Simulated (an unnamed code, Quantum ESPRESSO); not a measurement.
System: NdZn, space group Pm-3m.

Symmetry: Pm-3m, No. 221, cubic system. Conventional cell: a = 3.615 Å, b = 3.615 Å, c = 3.615 Å, α = 90.00°, β = 90.00°, γ = 90.00°. Nearest to Nd lie 8 Zn at 3.13 Å. Nearest to Zn lie 8 Nd at 3.13 Å. Farther neighbours are not listed.

```xyz
2
Lattice="3.6147 0.0000 0.0000 0.0000 3.6147 0.0000 0.0000 0.0000 3.6147" Properties=species:S:1:pos:R:3 pbc="T T T"
Nd    0.0000    0.0000    0.0000
Zn    1.8074    1.8074    1.8074
```

Computed with the unnamed code: DFT PBEsol, scalar-relativistic, plane waves, norm-conserving pseudopotentials, 4f in core. Run with cutoff 1034.03 eV, 8×8×8 k-mesh, cold occupations, smearing width 0.27211 eV. The files freeze the 4f shell of Nd into the core, so its moment is left out.

No LO-TO term; unit eigenvectors of the mass-weighted matrix.

**Question.** Give the vibrational modes at Γ at this level of theory.

2 atoms give 6 modes, of which three are translations at zero and 3 are optical. In the optical mode the centre of mass rests, so Zn takes the share M(Nd)/(M(Zn) + M(Nd)) = 69 % of the kinetic energy. The highest mode in this list at Γ, 126.5 cm⁻¹, has its largest share on Zn (69 % of the kinetic energy).

The modes at Γ (shares of kinetic energy by element, %):

| mode | frequency (cm⁻¹) | symmetry | Nd % | Zn % |
| --- | --- | --- | --- | --- |
| 1 | 0.0 | T1u | 69 | 31 |
| 2 | 0.0 | T1u | 69 | 31 |
| 3 | 0.0 | T1u | 69 | 31 |
| 4 | 126.5 | T1u | 31 | 69 |
| 5 | 126.5 | T1u | 31 | 69 |
| 6 | 126.5 | T1u | 31 | 69 |

Displacements in mode 4 (126.5 cm⁻¹), the largest set to 1:
```
Nd1  0.00  0.00 -0.45
Zn2  0.00  0.00  1.00
```

The run (unnamed code, DFPT phonons, PBEsol, NdZn, 2 atoms, k-mesh 8×8×8, cutoff 1034 eV) took 20 s on 4 threads of Arm Neoverse V1, shared host.

[Host names and launcher messages were left out of these logs when they were recorded.]

[Logs are printed without paths, hosts, clocks, repeated set-up lines and the standing remarks that a program may print on its own settings, such as how far it seeks lower states.]

[Hosts, paths, dates, database ids (printed as entryN), source tags and the programs' standing remarks are cut or masked in the printed files.]

[This study's Quantum ESPRESSO runs used version 7.5.]
